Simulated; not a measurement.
# YN: band edges against volume

How do the gap and the masses of YN follow its volume? The cell was relaxed beforehand at this level; its volume lies 1.2 % over that of the starting entry.

Main program and level: unnamed code; DFT r2SCAN, scalar-relativistic, plane waves, PAW; PAW set soft_1.

This is a report of a sequence of runs, with most program output left out.

## Step 1: Starting point

It takes space group Fm-3m (No. 225, cubic). Conventional cell: a = 4.896 Å, b = 4.896 Å, c = 4.896 Å, α = 90.00°, β = 90.00°, γ = 90.00°. Nearest to Y lie 6 N at 2.45 Å. Nearest to N lie 6 Y at 2.45 Å. Farther neighbours and most contacts between anions are not listed.

Structure file:

```cif
data_structure
_symmetry_space_group_name_H-M 'P 1'
_symmetry_Int_Tables_number 1
_cell_length_a 3.4620
_cell_length_b 3.4620
_cell_length_c 3.4620
_cell_angle_alpha 60.000
_cell_angle_beta 60.000
_cell_angle_gamma 60.000
_cell_volume 29.34
loop_
_atom_site_label
_atom_site_type_symbol
_atom_site_fract_x
_atom_site_fract_y
_atom_site_fract_z
_atom_site_occupancy
Y1 Y 0.00000 0.00000 0.00000 1
N2 N 0.50000 0.50000 0.50000 1
```

## Step 2: Tight relaxation

The runs that follow take small differences, which need a base closer to rest than an ordinary relaxation gives.

input.yaml reads:

```yaml
crystal:
  lattice:
    - [0.0, 2.4480073342, 2.4480073342]
    - [2.4480073342, 0.0, 2.4480073342]
    - [2.4480073342, 2.4480073342, 0.0]
  atoms:
    - { symbol: "Y", position: [0.0, 0.0, 0.0] }
    - { symbol: "N", position: [0.5, 0.5, 0.5] }
kpoints:
  mp_grid: { grid: [10, 10, 10] }
hamiltonian:
  xc: r2scan
  pseudopotentials: { kind: paw, paw: { folder: soft_1 } }
scf:
  occupations: { method: fixed }
output:
  forces: true
  stress: true
  eigenvalues: true
basis:
  ecutwfc: 600.0
relax:
  adjacent_minimum: "off"
  f_tol: 0.001
  max_steps: 60
  cell: { stress_tol: 0.01 }
```

Command:

```sh
$ dft run input.yaml --threads 4 --pin off --max-ram 9216MiB --backend cpu --events-out ev --progress --plain --runs-dir out
```

The job ended after 3.8 s (4 threads of Intel Xeon Platinum 8488C (Sapphire Rapids), shared host; peak memory 0.52 GiB; 12 s of CPU time).

Little changed from the start: no atom moved by 0.005 Å and no cell edge by 0.1 %.

Numbers from this step:

| Item | Value |
| --- | --- |
| free energy | -4248.4998 eV |
| pressure | 7.07e-5 GPa |
| energy per atom | -2124.2499 eV |
| volume per atom | 14.67 Å³/atom |
| VBM k | 0, 0, 0 |
| CBM k | 0, -0.5, -0.5 |
| gap on the ground-state mesh | 0.5787 eV |
| direct gap on the ground-state mesh | 0.9802 eV |

## Step 3: Cell, V/V0 = 1

A self-consistent run at this geometry gives its density, potential and energy.

The unstrained member of the series.

input.yaml, the sections that differ from step 2:

```yaml
crystal:
  lattice:
    - [0.0, 2.4478226886, 2.4478226886]
    - [2.4478226886, 0.0, 2.4478226886]
    - [2.4478226886, 2.4478226886, 0.0]
  atoms:
    - { symbol: "Y", position: [0.0, 0.0, 0.0] }
    - { symbol: "N", position: [0.5, 0.5, 0.5] }
scf:
  occupations: { method: gaussian, width: 0.02 }
# kpoints, hamiltonian, output, basis: as in step 2
# relax: removed
```

Run time: 1.2 s. Hardware: 4 threads; peak memory 0.49 GiB.

The pressure is 0.00 GPa.

The run ends at a pressure of 0.00 GPa.

## Step 4: Band edges, V/V0 = 1

The curvature is taken from levels at small steps around each extremum, in 13 directions and at two step lengths.

input.yaml, the sections that differ from step 3:

```yaml
scf:
  occupations: { method: gaussian, width: 0.01 }
  n_extra_bands: 8
output:
  eigenvalues: true
  eigenstates:
    kpoints:
      - [0.0, -0.5, -0.5]
      - [0.0, -0.496883335, -0.496883335]
      - [0.003116665, -0.5, -0.496883335]
      - [0.003116665, -0.496883335, -0.5]
      - [0.002203815, -0.497796185, -0.495592371]
      - [-0.002203815, -0.497796185, -0.5]
      - [0.002203815, -0.495592371, -0.497796185]
      - [-0.002203815, -0.5, -0.497796185]
      [... 151 more points cut here ...]
checkpoint:
  read: start.run
  write: ck
  compress: false
  write_wavefunctions: false
  write_every: 100000
# crystal, kpoints, hamiltonian, basis: as in step 3
```

Run time: 1.7 s. Hardware: 4 threads; peak memory 0.45 GiB.

Principal masses from central differences at 0.008 and 0.03 1/Å; none where several bands meet, where no mass tensor could be fitted or where the gap at the point is too small for a parabola. Band extrema:

```tsv
band	point	k1	k2	k3	valleys in the zone	degeneracy	E - E_VBM (eV)	direct gap there (eV)	m1 (m_e)	m2 (m_e)	m3 (m_e)	DOS mass of one valley (m_e)	conductivity mass (m_e)	non-parabolicity (1/eV)
conduction	X	0	-0.5	-0.5	3	1	0.5786	0.9801	0.147	0.147	1.26	0.301	0.208	-
valence	Γ	0	0	0	1	3	0	3.552	-	-	-	-	-	-
valence	X	0	-0.5	-0.5	3	2	-0.4015	0.9801	-	-	-	-	-	-
```

The gap is 0.579 eV. Spin–orbit coupling, left out, would remix the top valence bands.

## Step 5: Cell, V/V0 = 0.98

The volume is imposed; shape and ions relax where symmetry leaves them free.

The cell differs from the one that the last finished run ended in (a 3.462 → 3.439 Å, b 3.462 → 3.439 Å, c 3.462 → 3.439 Å).

input.yaml, the sections that differ from step 4:

```yaml
crystal:
  lattice:
    - [0.0, 2.4313938534, 2.4313938534]
    - [2.4313938534, 0.0, 2.4313938534]
    - [2.4313938534, 2.4313938534, 0.0]
  atoms:
    - { symbol: "Y", position: [0.0, 0.0, 0.0] }
    - { symbol: "N", position: [0.5, 0.5, 0.5] }
scf:
  occupations: { method: gaussian, width: 0.02 }
output:
  forces: true
  stress: true
  eigenvalues: true
# kpoints, hamiltonian, basis: as in step 4
# checkpoint: removed
```

The job ended after 0.98 s (4 threads; peak memory 0.48 GiB).

The pressure is 3.57 GPa.

The run ends at a pressure of 3.57 GPa.

## Step 6: Band edges, V/V0 = 0.98

input.yaml, the sections that differ from step 5:

```yaml
scf:
  occupations: { method: gaussian, width: 0.01 }
  n_extra_bands: 8
output:
  eigenvalues: true
  eigenstates:
    kpoints:
      - [0.0, 0.5, 0.5]
      - [0.0, 0.503095747, 0.503095747]
      - [0.003095747, 0.5, 0.503095747]
      - [0.003095747, 0.503095747, 0.5]
      - [0.002189024, 0.502189024, 0.504378047]
      - [-0.002189024, 0.502189024, 0.5]
      - [0.002189024, 0.504378047, 0.502189024]
      - [-0.002189024, 0.5, 0.502189024]
      [... 98 more points cut here ...]
checkpoint:
  read: start.run
  write: ck
  compress: false
  write_wavefunctions: false
  write_every: 100000
# crystal, kpoints, hamiltonian, basis: as in step 5
```

The job ended after 1.5 s (4 threads; peak memory 0.45 GiB; 4.9 s of CPU time).

Principal masses from central differences at 0.008 and 0.03 1/Å; none where several bands meet, where no mass tensor could be fitted or where the gap at the point is too small for a parabola. Band extrema:

```tsv
band	point	k1	k2	k3	valleys in the zone	degeneracy	E - E_VBM (eV)	direct gap there (eV)	m1 (m_e)	m2 (m_e)	m3 (m_e)	DOS mass of one valley (m_e)	conductivity mass (m_e)	non-parabolicity (1/eV)
conduction	X	0	0.5	0.5	3	1	0.5438	0.9276	0.14	0.14	1.25	0.291	0.199	-
valence	Γ	0	0	0	1	3	0	3.584	-	-	-	-	-	-
```

The gap is 0.544 eV, -35 meV against the first member of the series.

## Step 7: Cell, V/V0 = 1.02

The cell differs from the one that the last finished run ended in (a 3.439 → 3.485 Å, b 3.439 → 3.485 Å, c 3.439 → 3.485 Å).

input.yaml, the sections that differ from step 6:

```yaml
crystal:
  lattice:
    - [0.0, 2.4640339073, 2.4640339073]
    - [2.4640339073, 0.0, 2.4640339073]
    - [2.4640339073, 2.4640339073, 0.0]
  atoms:
    - { symbol: "Y", position: [0.0, 0.0, 0.0] }
    - { symbol: "N", position: [0.5, 0.5, 0.5] }
scf:
  occupations: { method: gaussian, width: 0.02 }
output:
  forces: true
  stress: true
  eigenvalues: true
# kpoints, hamiltonian, basis: as in step 6
# checkpoint: removed
```

Wall time 1.3 s (4 threads); peak memory 0.47 GiB.

The pressure is -3.22 GPa.

The run ends at a pressure of -3.22 GPa.

## Step 8: Band edges, V/V0 = 1.02

input.yaml, the sections that differ from step 7:

```yaml
scf:
  occupations: { method: gaussian, width: 0.01 }
  n_extra_bands: 8
output:
  eigenvalues: true
  eigenstates:
    kpoints:
      - [0.0, 0.5, 0.5]
      - [0.0, 0.503137305, 0.503137305]
      - [0.003137305, 0.5, 0.503137305]
      - [0.003137305, 0.503137305, 0.5]
      - [0.00221841, 0.50221841, 0.50443682]
      - [-0.00221841, 0.50221841, 0.5]
      - [0.00221841, 0.50443682, 0.50221841]
      - [-0.00221841, 0.5, 0.50221841]
      [... 98 more points cut here ...]
checkpoint:
  read: start.run
  write: ck
  compress: false
  write_wavefunctions: false
  write_every: 100000
# crystal, kpoints, hamiltonian, basis: as in step 7
```

Run time: 1.3 s. Hardware: 4 threads; peak memory 0.43 GiB.

Principal masses from central differences at 0.008 and 0.03 1/Å; none where several bands meet, where no mass tensor could be fitted or where the gap at the point is too small for a parabola. Band extrema:

```tsv
band	point	k1	k2	k3	valleys in the zone	degeneracy	E - E_VBM (eV)	direct gap there (eV)	m1 (m_e)	m2 (m_e)	m3 (m_e)	DOS mass of one valley (m_e)	conductivity mass (m_e)	non-parabolicity (1/eV)
conduction	X	0	0.5	0.5	3	1	0.6106	1.028	0.153	0.153	1.27	0.31	0.217	-
valence	Γ	0	0	0	1	3	0	3.519	-	-	-	-	-	-
```

The gap is 0.611 eV, +32 meV against the first member of the series.

## Step 9: Cell, V/V0 = 0.96

The cell differs from the one that the last finished run ended in (a 3.485 → 3.415 Å, b 3.485 → 3.415 Å, c 3.485 → 3.415 Å).

input.yaml, the sections that differ from step 8:

```yaml
crystal:
  lattice:
    - [0.0, 2.4147399481, 2.4147399481]
    - [2.4147399481, 0.0, 2.4147399481]
    - [2.4147399481, 2.4147399481, 0.0]
  atoms:
    - { symbol: "Y", position: [0.0, 0.0, 0.0] }
    - { symbol: "N", position: [0.5, 0.5, 0.5] }
scf:
  occupations: { method: gaussian, width: 0.02 }
output:
  forces: true
  stress: true
  eigenvalues: true
# kpoints, hamiltonian, basis: as in step 8
# checkpoint: removed
```

The job ended after 1.4 s (4 threads; peak memory 0.48 GiB).

The pressure is 7.53 GPa.

The run ends at a pressure of 7.53 GPa.

## Step 10: Band edges, V/V0 = 0.96

input.yaml, the sections that differ from step 9:

```yaml
scf:
  occupations: { method: gaussian, width: 0.01 }
  n_extra_bands: 8
output:
  eigenvalues: true
  eigenstates:
    kpoints:
      - [0.0, 0.5, 0.5]
      - [0.0, 0.503074542, 0.503074542]
      - [0.003074542, 0.5, 0.503074542]
      - [0.003074542, 0.503074542, 0.5]
      - [0.00217403, 0.50217403, 0.50434806]
      - [-0.00217403, 0.50217403, 0.5]
      - [0.00217403, 0.50434806, 0.50217403]
      - [-0.00217403, 0.5, 0.50217403]
      [... 98 more points cut here ...]
checkpoint:
  read: start.run
  write: ck
  compress: false
  write_wavefunctions: false
  write_every: 100000
# crystal, kpoints, hamiltonian, basis: as in step 9
```

The job ended after 1.4 s (4 threads; peak memory 0.45 GiB).

Principal masses from central differences at 0.008 and 0.03 1/Å; none where several bands meet, where no mass tensor could be fitted or where the gap at the point is too small for a parabola. Band extrema:

```tsv
band	point	k1	k2	k3	valleys in the zone	degeneracy	E - E_VBM (eV)	direct gap there (eV)	m1 (m_e)	m2 (m_e)	m3 (m_e)	DOS mass of one valley (m_e)	conductivity mass (m_e)	non-parabolicity (1/eV)
conduction	X	0	0.5	0.5	3	1	0.5063	0.8703	0.132	0.132	1.24	0.279	0.189	-
valence	Γ	0	0	0	1	3	0	3.616	-	-	-	-	-	-
```

The gap is 0.506 eV, -72 meV against the first member of the series.

## Step 11: Cell, V/V0 = 1.04

The cell differs from the one that the last finished run ended in (a 3.415 → 3.507 Å, b 3.415 → 3.507 Å, c 3.415 → 3.507 Å).

input.yaml, the sections that differ from step 10:

```yaml
crystal:
  lattice:
    - [0.0, 2.4800345758, 2.4800345758]
    - [2.4800345758, 0.0, 2.4800345758]
    - [2.4800345758, 2.4800345758, 0.0]
  atoms:
    - { symbol: "Y", position: [0.0, 0.0, 0.0] }
    - { symbol: "N", position: [0.5, 0.5, 0.5] }
scf:
  occupations: { method: gaussian, width: 0.02 }
output:
  forces: true
  stress: true
  eigenvalues: true
# kpoints, hamiltonian, basis: as in step 10
# checkpoint: removed
```

It took 1.4 s on 4 threads; peak memory 0.48 GiB; 4.2 s of CPU time.

The pressure is -6.12 GPa.

The run ends at a pressure of -6.12 GPa.

## Step 12: Band edges, V/V0 = 1.04

input.yaml, the sections that differ from step 11:

```yaml
scf:
  occupations: { method: gaussian, width: 0.01 }
  n_extra_bands: 8
output:
  eigenvalues: true
  eigenstates:
    kpoints:
      - [0.0, 0.5, 0.5]
      - [0.0, 0.503157678, 0.503157678]
      - [0.003157678, 0.5, 0.503157678]
      - [0.003157678, 0.503157678, 0.5]
      - [0.002232816, 0.502232816, 0.504465631]
      - [-0.002232816, 0.502232816, 0.5]
      - [0.002232816, 0.504465631, 0.502232816]
      - [-0.002232816, 0.5, 0.502232816]
      [... 98 more points cut here ...]
checkpoint:
  read: start.run
  write: ck
  compress: false
  write_wavefunctions: false
  write_every: 100000
# crystal, kpoints, hamiltonian, basis: as in step 11
```

It took 1.7 s on 4 threads; peak memory 0.46 GiB.

Principal masses from central differences at 0.008 and 0.03 1/Å; none where several bands meet, where no mass tensor could be fitted or where the gap at the point is too small for a parabola. Band extrema:

```tsv
band	point	k1	k2	k3	valleys in the zone	degeneracy	E - E_VBM (eV)	direct gap there (eV)	m1 (m_e)	m2 (m_e)	m3 (m_e)	DOS mass of one valley (m_e)	conductivity mass (m_e)	non-parabolicity (1/eV)
conduction	X	0	0.5	0.5	3	1	0.6402	1.072	0.159	0.159	1.27	0.318	0.225	-
valence	Γ	0	0	0	1	3	0	3.487	-	-	-	-	-	-
```

The gap is 0.640 eV, +62 meV against the first member of the series.

## Step 13: Cell, V/V0 = 0.94

The cell differs from the one that the last finished run ended in (a 3.507 → 3.391 Å, b 3.507 → 3.391 Å, c 3.507 → 3.391 Å).

input.yaml, the sections that differ from step 12:

```yaml
crystal:
  lattice:
    - [0.0, 2.3978531023, 2.3978531023]
    - [2.3978531023, 0.0, 2.3978531023]
    - [2.3978531023, 2.3978531023, 0.0]
  atoms:
    - { symbol: "Y", position: [0.0, 0.0, 0.0] }
    - { symbol: "N", position: [0.5, 0.5, 0.5] }
scf:
  occupations: { method: gaussian, width: 0.02 }
output:
  forces: true
  stress: true
  eigenvalues: true
# kpoints, hamiltonian, basis: as in step 12
# checkpoint: removed
```

Wall time 1.3 s (4 threads); peak memory 0.49 GiB.

The pressure is 11.93 GPa.

The run ends at a pressure of 11.93 GPa.

## Step 14: Band edges, V/V0 = 0.94

input.yaml, the sections that differ from step 13:

```yaml
scf:
  occupations: { method: gaussian, width: 0.01 }
  n_extra_bands: 8
output:
  eigenvalues: true
  eigenstates:
    kpoints:
      - [0.0, 0.5, 0.5]
      - [0.0, 0.503053041, 0.503053041]
      - [0.003053041, 0.5, 0.503053041]
      - [0.003053041, 0.503053041, 0.5]
      - [0.002158826, 0.502158826, 0.504317653]
      - [-0.002158826, 0.502158826, 0.5]
      - [0.002158826, 0.504317653, 0.502158826]
      - [-0.002158826, 0.5, 0.502158826]
      [... 98 more points cut here ...]
checkpoint:
  read: start.run
  write: ck
  compress: false
  write_wavefunctions: false
  write_every: 100000
# crystal, kpoints, hamiltonian, basis: as in step 13
```

The job ended after 1.4 s (4 threads; peak memory 0.45 GiB).

Principal masses from central differences at 0.008 and 0.03 1/Å; none where several bands meet, where no mass tensor could be fitted or where the gap at the point is too small for a parabola. Band extrema:

```tsv
band	point	k1	k2	k3	valleys in the zone	degeneracy	E - E_VBM (eV)	direct gap there (eV)	m1 (m_e)	m2 (m_e)	m3 (m_e)	DOS mass of one valley (m_e)	conductivity mass (m_e)	non-parabolicity (1/eV)
conduction	X	0	0.5	0.5	3	1	0.4657	0.8077	0.125	0.125	1.24	0.268	0.178	-
valence	Γ	0	0	0	1	3	0	3.647	-	-	-	-	-	-
```

The gap is 0.466 eV, -113 meV against the first member of the series.

## Step 15: Cell, V/V0 = 1.06

The cell differs from the one that the last finished run ended in (a 3.391 → 3.530 Å, b 3.391 → 3.530 Å, c 3.391 → 3.530 Å).

input.yaml, the sections that differ from step 14:

```yaml
crystal:
  lattice:
    - [0.0, 2.4958314003, 2.4958314003]
    - [2.4958314003, 0.0, 2.4958314003]
    - [2.4958314003, 2.4958314003, 0.0]
  atoms:
    - { symbol: "Y", position: [0.0, 0.0, 0.0] }
    - { symbol: "N", position: [0.5, 0.5, 0.5] }
scf:
  occupations: { method: gaussian, width: 0.02 }
output:
  forces: true
  stress: true
  eigenvalues: true
# kpoints, hamiltonian, basis: as in step 14
# checkpoint: removed
```

Elapsed: 1.4 s, on 4 threads; peak memory 0.49 GiB.

The pressure is -8.74 GPa.

The run ends at a pressure of -8.74 GPa.

## Step 16: Band edges, V/V0 = 1.06

input.yaml, the sections that differ from step 15:

```yaml
scf:
  occupations: { method: gaussian, width: 0.01 }
  n_extra_bands: 8
output:
  eigenvalues: true
  eigenstates:
    kpoints:
      - [0.0, 0.5, 0.5]
      - [0.0, 0.503177791, 0.503177791]
      - [0.003177791, 0.5, 0.503177791]
      - [0.003177791, 0.503177791, 0.5]
      - [0.002247038, 0.502247038, 0.504494075]
      - [-0.002247038, 0.502247038, 0.5]
      - [0.002247038, 0.504494075, 0.502247038]
      - [-0.002247038, 0.5, 0.502247038]
      [... 98 more points cut here ...]
checkpoint:
  read: start.run
  write: ck
  compress: false
  write_wavefunctions: false
  write_every: 100000
# crystal, kpoints, hamiltonian, basis: as in step 15
```

Wall time 1.6 s (4 threads); peak memory 0.46 GiB; 5.2 s of CPU time.

Principal masses from central differences at 0.008 and 0.03 1/Å; none where several bands meet, where no mass tensor could be fitted or where the gap at the point is too small for a parabola. Band extrema:

```tsv
band	point	k1	k2	k3	valleys in the zone	degeneracy	E - E_VBM (eV)	direct gap there (eV)	m1 (m_e)	m2 (m_e)	m3 (m_e)	DOS mass of one valley (m_e)	conductivity mass (m_e)	non-parabolicity (1/eV)
conduction	X	0	0.5	0.5	3	1	0.6675	1.112	0.165	0.165	1.28	0.326	0.232	-
valence	Γ	0	0	0	1	3	0	3.454	-	-	-	-	-	-
```

The gap is 0.667 eV, +89 meV against the first member of the series.

## Step 17: Cell, V/V0 = 0.91

The cell differs from the one that the last finished run ended in (a 3.530 → 3.355 Å, b 3.530 → 3.355 Å, c 3.530 → 3.355 Å).

input.yaml, the sections that differ from step 16:

```yaml
crystal:
  lattice:
    - [0.0, 2.3720677372, 2.3720677372]
    - [2.3720677372, 0.0, 2.3720677372]
    - [2.3720677372, 2.3720677372, 0.0]
  atoms:
    - { symbol: "Y", position: [0.0, 0.0, 0.0] }
    - { symbol: "N", position: [0.5, 0.5, 0.5] }
scf:
  occupations: { method: gaussian, width: 0.02 }
output:
  forces: true
  stress: true
  eigenvalues: true
# kpoints, hamiltonian, basis: as in step 16
# checkpoint: removed
```

Run time: 1 s. Hardware: 4 threads; peak memory 0.45 GiB; 3 s of CPU time.

The pressure is 19.45 GPa.

The run ends at a pressure of 19.45 GPa.

(Part 1 of 2 ends here.)

[Launcher and loader lines and one remark on files are left out of these logs.]

[Logs are printed without paths, hosts, clocks, repeated set-up lines and the standing remarks that a program may print on its own settings, such as how far it seeks lower states.]

[Hosts, paths, dates, database ids (printed as entryN), source tags and the programs' standing remarks are cut or masked in the printed files.]
